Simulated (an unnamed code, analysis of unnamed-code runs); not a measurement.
# Ca_Al (+1) in a 72-atom cell of AlN (P6_3mc), part 2 of 2

Aim: the structure, spin and electronic states of Ca_Al in AlN (P6_3mc) with charge +1. The model is a cell of 72 host atoms with 1 Al taken out and 1 Ca put in.

unnamed code; plane-wave PAW DFT, PBE; relaxation and single points of a defect supercell at fixed charge in a uniform background.

So far: Starting point; Relaxing the atoms, PBE.

## Step 3: Single point on the relaxed structure

Level of this step: plane-wave PAW DFT, PBE; single point of a charged defect supercell on the structure relaxed with PBE; PAW set soft_1 (unnamed code).

The relaxed structure is kept and the sampling changed to a 2×2×2 shifted mesh. This run also reports how far each state near the gap is spread, and the spin density at the nuclei.

The sampling is now a 2×2×2 shifted mesh.

qp1_M2.point/input.yaml

```yaml
crystal:
  checkpoint: "../qp1_M2.relax_smeared.run"
  host: checkpoint
total_charge: 1
basis:
  ecutwfc: 420
  xc_grid: 2
hamiltonian:
  xc: pbe
  pseudopotentials: { kind: paw, paw: { folder: soft_1 } }
kpoints:
  mp_grid: { grid: [2, 2, 2], shift: [0.5, 0.5, 0.5] }
magnetization:
  spin_polarized: true
  initial_magnetization: 2
  spin_locking: { lock_magnetization: hard }
scf:
  occupations: { method: fermi_dirac, width: 0.01 }
  max_iter: 60
output:
  forces: true
  eigenvalues: true
  charged_corrections:
    epsilon: [4.49, 4.49, 4.72]
    static_epsilon: [8.15, 8.15, 9.65]
    defect_position: [0.444444, 0.555556, 0.499618]
  eigenstates: { localisation: true }
  populations: true
  efg: {}
  band_densities: [{ bands: [v1, v1] }, { bands: [c1, c1] }]
  write_density: true
  write_potential: true
  volumetric_format: npy
checkpoint:
  read: "../qp1_M2.relax_smeared.run"
  write: "../qp1_M2.point.run"
  compress: false
  write_wavefunctions: false
  write_every: 100000
```

Started as:

```sh
> dft run input.yaml --threads 4 --pin off --max-ram 7536MiB --backend cpu --events-out ev --progress --plain --runs-dir out
```

Numbers of over 12 decimals in the logs are rounded to 6 here.

Output:

```text
[...]
Warning: the atoms were moved onto the symmetric positions of the space group found under crystal.symmetry.tolerance 1.0e-5 (fractional; [...]
Warning: checkpoint.read: the run can stay near the saved state's solution: 34 site(s) moved relative to the saved geometry (max |Δs| = 5.627e-6 fractional); [...]
crystal.checkpoint: the structure is that of <dir>, a `relax` run, at its step 10: its result, under pbe at a charge of 1 e; 72 atoms read, 0 with a starting moment; crystal.structure_sha256 for this input is
[...]
Crystal: 72 atoms, lattice volume = 766.132 Å³
Basis set: ecut = 420 eV, 14913 PW (Γ), exchange–correlation on 128×128×144 points (8 copies of the dense FFT grid, shifted against one another)
Bands: 220, of which v1, the nominal top of the filled ones, is band 147 counted from 1 (146 counted from 0)
Symmetry: 2 space group operations
[...]
k-points: 3 of 8 (time reversal used)
[...]
Starting moments: Σ|m| = 2 μB on 72 of 72 sites; this step starts from the density that it was given
[...]
iter 1 solved again at ethr=2.04e-4 eV; its pass at ethr=3.10e-3 eV (dr2=6.01e-1 eV) is discarded
[...]
SCF iter  10: F=-34555.689857 eV  HF=-34555.689857 eV  |F-HF|=2.70e-8  |Δ(HF+E_count)|=   5.15e-8  Δρ=1.25e-6 (↑1.13e-6 ↓1.25e-6)  dr2=4.26e-8  dr2_m=5.27e-10  M=2.000 μB ∫|m|=2.147 μB  ethr=3.40e-11  ⟨swp⟩=15.3  Hψ=8809  notcnv=0
SCF 1 converged in 10 iterations: F = -34555.689857 eV  dr2 = 4.26e-8
[...]
SCF converged after 10 iterations
[...]
Magnetization: 2.0000 μB (148.0000 up, 146.0000 down)
Absolute magnetization: 2.1503 μB (∫|ρ↑−ρ↓|, with the PAW one-centre terms)
[...]
Per-site moments (μB) at R_I (Å): [(5.203265262315283e-5, 0.780055), (0.000854241, 0.771812), (0.00765377, 0.780340), [... 69 left out ...]
Free energy (F): -34555.689857 eV
[...]
Internal energy: -34555.689856 eV  (E = F + TS)
E sigma→0 (E₀):  -34555.689856 eV
Entropy (-TS):   -0.000001 eV (-0.000 meV/atom)
Fermi energy:    7.127130 (↑ 9.357741, ↓ 7.127101) eV
[...]
--- Forces (eV/Å), atoms counted from 1 ---
  atom   1  Al     0.00141943     0.03039069     0.06540666
  atom   2  Al    -0.08033030     0.05438045    -0.01609948
  [... 7 atoms left out ...]
  atom  10  Al     0.00974937    -0.10309055    -0.01838387
  atom  11  N      0.07581496     0.05956792    -0.05022603
  [... 1 atom left out ...]
  atom  13  Al    -0.19924953    -0.11533374    -0.00437266
  [... 20 atoms left out ...]
  atom  34  Ca     0.01076714    -0.00621641     0.11213018
  atom  35  N     -0.08028681     0.04635361    -0.04067492
  atom  36  N     -0.00093982     0.00054260    -0.17233240
  atom  37  Al     0.19928264    -0.11505588    -0.00130108
  [... 2 atoms left out ...]
  atom  40  N     -0.00155212     0.00089612    -0.02021488
  [... 2 atoms left out ...]
  atom  43  N     -0.01367985    -0.09544164    -0.05022603
  [... 1 atom left out ...]
  atom  45  Al     0.00025718     0.23022202    -0.00437266
  [... 27 atoms left out ...]
  max |Σ_I F_I| component: 1.74e-5 eV/Å
--- PAW observables at the nuclei: V_zz in 10²¹ V/m², potentials from the cell's mean, atoms counted from 1 ---
  [... 18 lines on atoms farther from the defect left out ...]
  atom  10  Al V_zz =    -1.051553   η = 0.7216   by run symmetry: allowed
            electrostatic potential = -1231.168129 V   contact ρ = 10126.506413 e/Å³   contact ρ_s (e/Å³): all electrons -0.104659, valence -0.107620
  atom  11  N  V_zz =    +3.947234   η = 0.0025   by run symmetry: allowed
[...]
atom  13  Al V_zz =    -1.144835   η = 0.1305   by run symmetry: allowed
[...]
atom  34  Ca V_zz =    -1.136960   η = 0.3433   by run symmetry: allowed
[...]
atom  35  N  V_zz =    +4.004085   η = 0.0128   by run symmetry: allowed
[...]
atom  36  N  V_zz =    +0.659487   η = 0.0412   by run symmetry: allowed
[...]
atom  37  Al V_zz =    -1.140389   η = 0.1430   by run symmetry: allowed
[...]
atom  40  N  V_zz =    -0.654433   η = 0.0286   by run symmetry: allowed
[...]
atom  43  N  V_zz =    +3.947234   η = 0.0025   by run symmetry: allowed
[...]
atom  45  Al V_zz =    -1.144835   η = 0.1305   by run symmetry: allowed
[...]
F Makov-Payne    = n/a  (the rows are of the electrons' constant alone; dft place-levels tells what screens the charge)
[...]
--- Band table (eV; the first three rows and the last of 6) ---
[...]
[... further k-points left out ...]
--- Löwdin populations: 72 sites ---
  site symbol       q [e]    m [muB]
     0     Al      1.9094    -0.0006
     1     Al      1.9497    -0.0123
  [... 7 atoms left out ...]
     9     Al      1.9495    -0.0126
    10      N      5.9490     0.4435
  [... 1 atom left out ...]
    12     Al      1.9460    -0.0025
  [... 20 atoms left out ...]
    33     Ca      8.1719     0.0166
    34      N      5.9481     0.4461
    35      N      5.9883     0.0441
    36     Al      1.9461    -0.0025
  [... 2 atoms left out ...]
    39      N      6.0896     0.0746
  [... 2 atoms left out ...]
    42      N      5.9490     0.4435
  [... 1 atom left out ...]
    44     Al      1.9460    -0.0025
  [... 27 atoms left out ...]
  spilling = 0.008160 (of n_electrons = 294.000000)
--- Band densities, each state counted as filled ---
  window                                       electrons  max residual (eV)  cut levels
  bands: [v1, v1]                    1.000000 + 1.000000             1.1e-4           0
  bands: [c1, c1]                    1.000000 + 1.000000             1.1e-4           0
```

Run time: 1.8 min. Hardware: 4 threads of Arm Neoverse V1, shared host; peak memory 3.4 GiB.

Under PBE at a 2×2×2 shifted mesh the largest force component on this structure is 0.23 eV/Å, so it isn't at rest in these settings.

States next to the filling edge at the first k-point, on the run's own zero (eigenstates.tsv). The participation number counts the atoms that a state is spread over, of 72; bands count from 0.

```
spin  band  energy (eV)  occupation  participation  largest share on  share
down   140        6.583        1.00           29.6               N35   0.09
down   141        6.658        1.00           37.2               N40   0.05
down   142        6.694        1.00           42.0               N31   0.04
down   143        6.766        1.00           37.1               N23   0.06
down   144        6.877        1.00           32.1               N35   0.08
down   145        7.001        1.00            9.8               N40   0.28
down   146        7.242        0.00            9.6               N43   0.21
down   147        7.446        0.00            7.0               N35   0.29
down   148       12.024        0.00           20.4              Ca34   0.18
down   149       12.214        0.00           42.9              Ca34   0.09
down   150       12.344        0.00           50.6              Ca34   0.08
  up   142        6.585        1.00           33.7               N40   0.07
  up   143        6.644        1.00           39.4               N35   0.05
  up   144        6.691        1.00           36.9               N35   0.06
  up   145        6.746        1.00           31.0               N35   0.10
  up   146        6.804        1.00           39.4               N68   0.05
  up   147        6.960        1.00            7.7               N40   0.33
  up   148       11.992        0.00           19.6              Ca34   0.18
  up   149       12.195        0.00           41.7              Ca34   0.09
  up   150       12.312        0.00           45.7              Ca34   0.09
  up   151       12.403        0.00           30.3              Ca34   0.14
  up   152       12.463        0.00           47.2              Ca34   0.09
```

Under PBE at the first k-point of a 2×2×2 shifted mesh, the highest filled state is spin down, spread over 10 of 72 atoms, and the lowest empty one, 0.24 eV above it, is spin down, spread over 10 of 72 atoms.

Löwdin populations of the atoms near the centre, and their excess over far atoms of the same element, which can also hold differences between inequivalent host sites (the log counts sites from 0):

```
atom  distance from the centre (Å)  electrons  excess
Ca34                          0.15      8.172       -
 N40                          2.12      6.090   0.086
 N11                          2.25      5.949  -0.054
 N43                          2.26      5.949  -0.054
 N35                          2.26      5.948  -0.055
 N36                          3.00      5.988  -0.015
Al13                          3.13      1.946   0.035
Al45                          3.14      1.946   0.035
```

The largest moments in the atoms' spheres: N35 0.30, N43 0.30, N11 0.30, N27 0.11, N59 0.11, N51 0.11 μB.

Contact couplings A = (2/3) μ0 ge μB gN μN ρs / (2S h), for each element's most abundant magnetic isotope:

```
atom  isotope  distance from the centre (Å)  contact spin density (e/Å³)  A (MHz)
Al10     27Al                          3.18                       -0.105     -9.0
Al42     27Al                          3.18                       -0.105     -9.0
 Al2     27Al                          3.18                       -0.104     -9.0
Al66     27Al                          3.19                       -0.104     -9.0
Al26     27Al                          3.19                       -0.104     -9.0
Al58     27Al                          3.19                       -0.104     -9.0
Ca34     43Ca                          0.15                        0.384     -8.6
 Al9     27Al                          3.21                      -0.0710     -6.1
Al41     27Al                          3.21                      -0.0710     -6.1
Al33     27Al                          3.21                      -0.0702     -6.1
```

Spin density in the ac plane at fractional y = 0.556, through the centre, with atoms of Al and N and Ca within 0.45 Å of it.

Ten even steps from '0' (-0.27 × 1e-2 e/Å³) to '9' (9.13 × 1e-2 e/Å³), each cell a mean:
```
00000000000000000000000000
00000000000000000000000000
00000000000000000000000000
00000000000000000000000000
00000000001110000000000000
00000000002651000000000000
00000000001530000000000000
00000000002971000000000000
00000000001331000000000000
00000000000110000000000000
00000000001110000000000000
00000001113232111000000000
00000012212432122000000000
00000012211320122000000000
00000001100100011000000000
00000000000000000000000000
00000000000000000000000000
00000000000110000000000000
00011000002331000001100000
00110000001221000001110000
00000000000110000000000000
00000000000000000000000000
00000000000000000000000000
00000000000000000000000000
```
Columns run along a (9.4 Å), rows up along c (10.0 Å). Atoms in or near the plane, at fractional coordinates: Al at (0.11, 0.50), N at (0.11, 0.19), Al at (0.11, 0.00), N at (0.11, 0.69), Ca at (0.45, 0.48), N at (0.45, 0.20), Al at (0.45, 0.00), N at (0.45, 0.71), Al at (0.79, 0.50), N at (0.78, 0.19), Al at (0.78, 0.00), N at (0.78, 0.69).

Valence density in the ac plane at fractional y = 0.556, through the centre, with atoms of Al and N and Ca within 0.45 Å of it. It is the smooth field of the valence electrons, not physical close to the nuclei.

Ten steps, logarithmic in the rise over the least value, from '0' (0.1 e/Å³) to '9' (6.0 e/Å³), each cell a mean:
```
32002344432002344431013444
32112344432112344332123444
22111233321111233221112333
11111112212221122111111122
22332211234443211123332111
35665422346776422345654322
46887532357887422368886422
47887532247886422368886322
35776421134554211246764211
23454210013442100134543111
22222210036775200122222211
31001221258997412221002333
32002332258998423331013444
32112333247886323332123444
21111222113442122221112333
11111111111111111111011122
22222211123333211122322111
34665321245765321245654322
46887532357887422357886422
47887532357886422368886422
35776421235665311246775311
24554210123443210134543201
22222211122222211222222111
31001233321001333320002333
```
Columns run along a (9.4 Å), rows up along c (10.0 Å). Atoms in or near the plane, at fractional coordinates: Al at (0.11, 0.50), N at (0.11, 0.19), Al at (0.11, 0.00), N at (0.11, 0.69), Ca at (0.45, 0.48), N at (0.45, 0.20), Al at (0.45, 0.00), N at (0.45, 0.71), Al at (0.79, 0.50), N at (0.78, 0.19), Al at (0.78, 0.00), N at (0.78, 0.69).

Electrostatic potential energy in the ac plane at fractional y = 0.556, through the centre, with atoms of Al and N and Ca within 0.45 Å of it. With pseudopotentials it is smooth inside the atoms' cores, unlike the true potential.

Ten even steps from '0' (-40 eV) to '9' (11 eV), each cell a mean:
```
86897799977986899878986899
97667899987667999986668999
99889999999889999999889999
99999999999999999999999999
99999988899999988899999988
89778977787347877898689877
86104887883005888872027878
95003899995126999971017999
98547999999889999996469999
98778999999889999998778999
86776899985346899976776899
77997799861003799868996899
76886799860002799977986899
97667999974125899987668999
99889999998778999999899999
99999999999999999999999999
99999998999999988999999988
89879987898568987898789877
86115887883005887883027878
95003898994016998972017999
98447999998668999996359999
98778999998778999998789999
86776899986776899976777999
77997799977997799868996899
```
Columns run along a (9.4 Å; values clipped at the 3rd and 97th percentile), rows up along c (10.0 Å). Atoms in or near the plane, at fractional coordinates: Al at (0.11, 0.50), N at (0.11, 0.19), Al at (0.11, 0.00), N at (0.11, 0.69), Ca at (0.45, 0.48), N at (0.45, 0.20), Al at (0.45, 0.00), N at (0.45, 0.71), Al at (0.79, 0.50), N at (0.78, 0.19), Al at (0.78, 0.00), N at (0.78, 0.69).

From the caveats of place-levels on the PBE run of this state at a 2×2×2 shifted mesh, each cut to its opening words:

- charge +1 (2 μB): it parts from the run at its places by a charge that spreads by about 1.7 Å along one vector (1.4 Å or more is wide), by its potential at epsilon [4.49, 4.49, [...]
- charge +1 (2 μB): a band-filling correction moves a carrier to the host's band edge, which changes its energy by -0.011 eV
- charge +1 (2 μB): its alignment with the host at atomic sites is doubtful: the mean over the far sites moves by -0.0926 eV from their farther parts to their nearer, more than [...]
- charge +1 (2 μB): the host's ions (past the first shell or, of a walk that freed a part, those that it held) aren't shown at rest: they stand up to 0.118 Å off their sites, 2.36 [...]
- charge +1 (2 μB): its displacements don't fall off away from the defect: farther atoms stand 0.017 Å off the host's places

## Step 4: Outcome

- charge: +1
- total moment: 2.00 μB, locked in the input
- energy gained in the first finished relaxation of this state as set up: 5.55 eV, from the randomly displaced start
- largest displacement from the ideal sites: 0.36 Å
- neighbours of Ca34: N 2.21, N 2.21, N 2.22, N 2.27, N 2.85, Al 3.09, Al 3.09, Al 3.09 Å
- move of Ca34 off its site: 0.15 Å
- highest filled state at the first k-point: spin down, spread over 10 of 72 atoms
- lowest empty state at the first k-point: 0.24 eV above it, spin down, spread over 10 of 72 atoms
- largest moment in an atom's sphere: 0.30 μB on N35; 2 others come within a tenth of that

In words: At charge +1 the cell relaxes by 5.55 eV from its start (a figure that depends in part on that start) in its first finished relaxation; after the last one (PBE) atoms stand up to 0.36 Å from the ideal sites; at the first k-point the highest filled state is spread over 10 of 72 atoms and the lowest empty one lies 0.24 eV above it. place-levels (PBE) holds charge +1 at 2 μB (lowest) and 0 μB (0.22 eV over the lowest), and puts (+1/0) at 0.00 eV (with band filling) above the valence top, with a gap of 4.02 eV. The energy fell by 5.547 eV from the randomly displaced start; against the sites as typed, N11 ends farthest off, by 0.36 Å, once the mean shift is taken out. Against a neutral run at the same places, place-levels reads the difference in charge as wide (1.69 Å where it is widest against the cell, wide from 1.41 Å); the carrier so read can be that of either run. Under PBE at a 2×2×2 shifted mesh, the place-levels run that reads this state adds a band-filling term of -0.01 eV, which it does where it finds carriers beyond a band edge of the host. Limits: PBE makes the gap too small and tends to spread out bound carriers; force components of up to 0.23 eV/Å remain in a run at the final settings.

[Logs are printed without paths, hosts, clocks, repeated set-up lines and the standing remarks that a program may print on its own settings, such as how far it seeks lower states.]

[Hosts, paths, dates, database ids (printed as entryN), source tags and the programs' standing remarks are cut or masked in the printed files.]

[A defect's name tells the site on which it was built; relaxed atoms can leave that site.]

[For some hosts the program warned that the k-mesh of the response run may be too coarse for force constants and the static dielectric constant; such warnings are not shown here.]
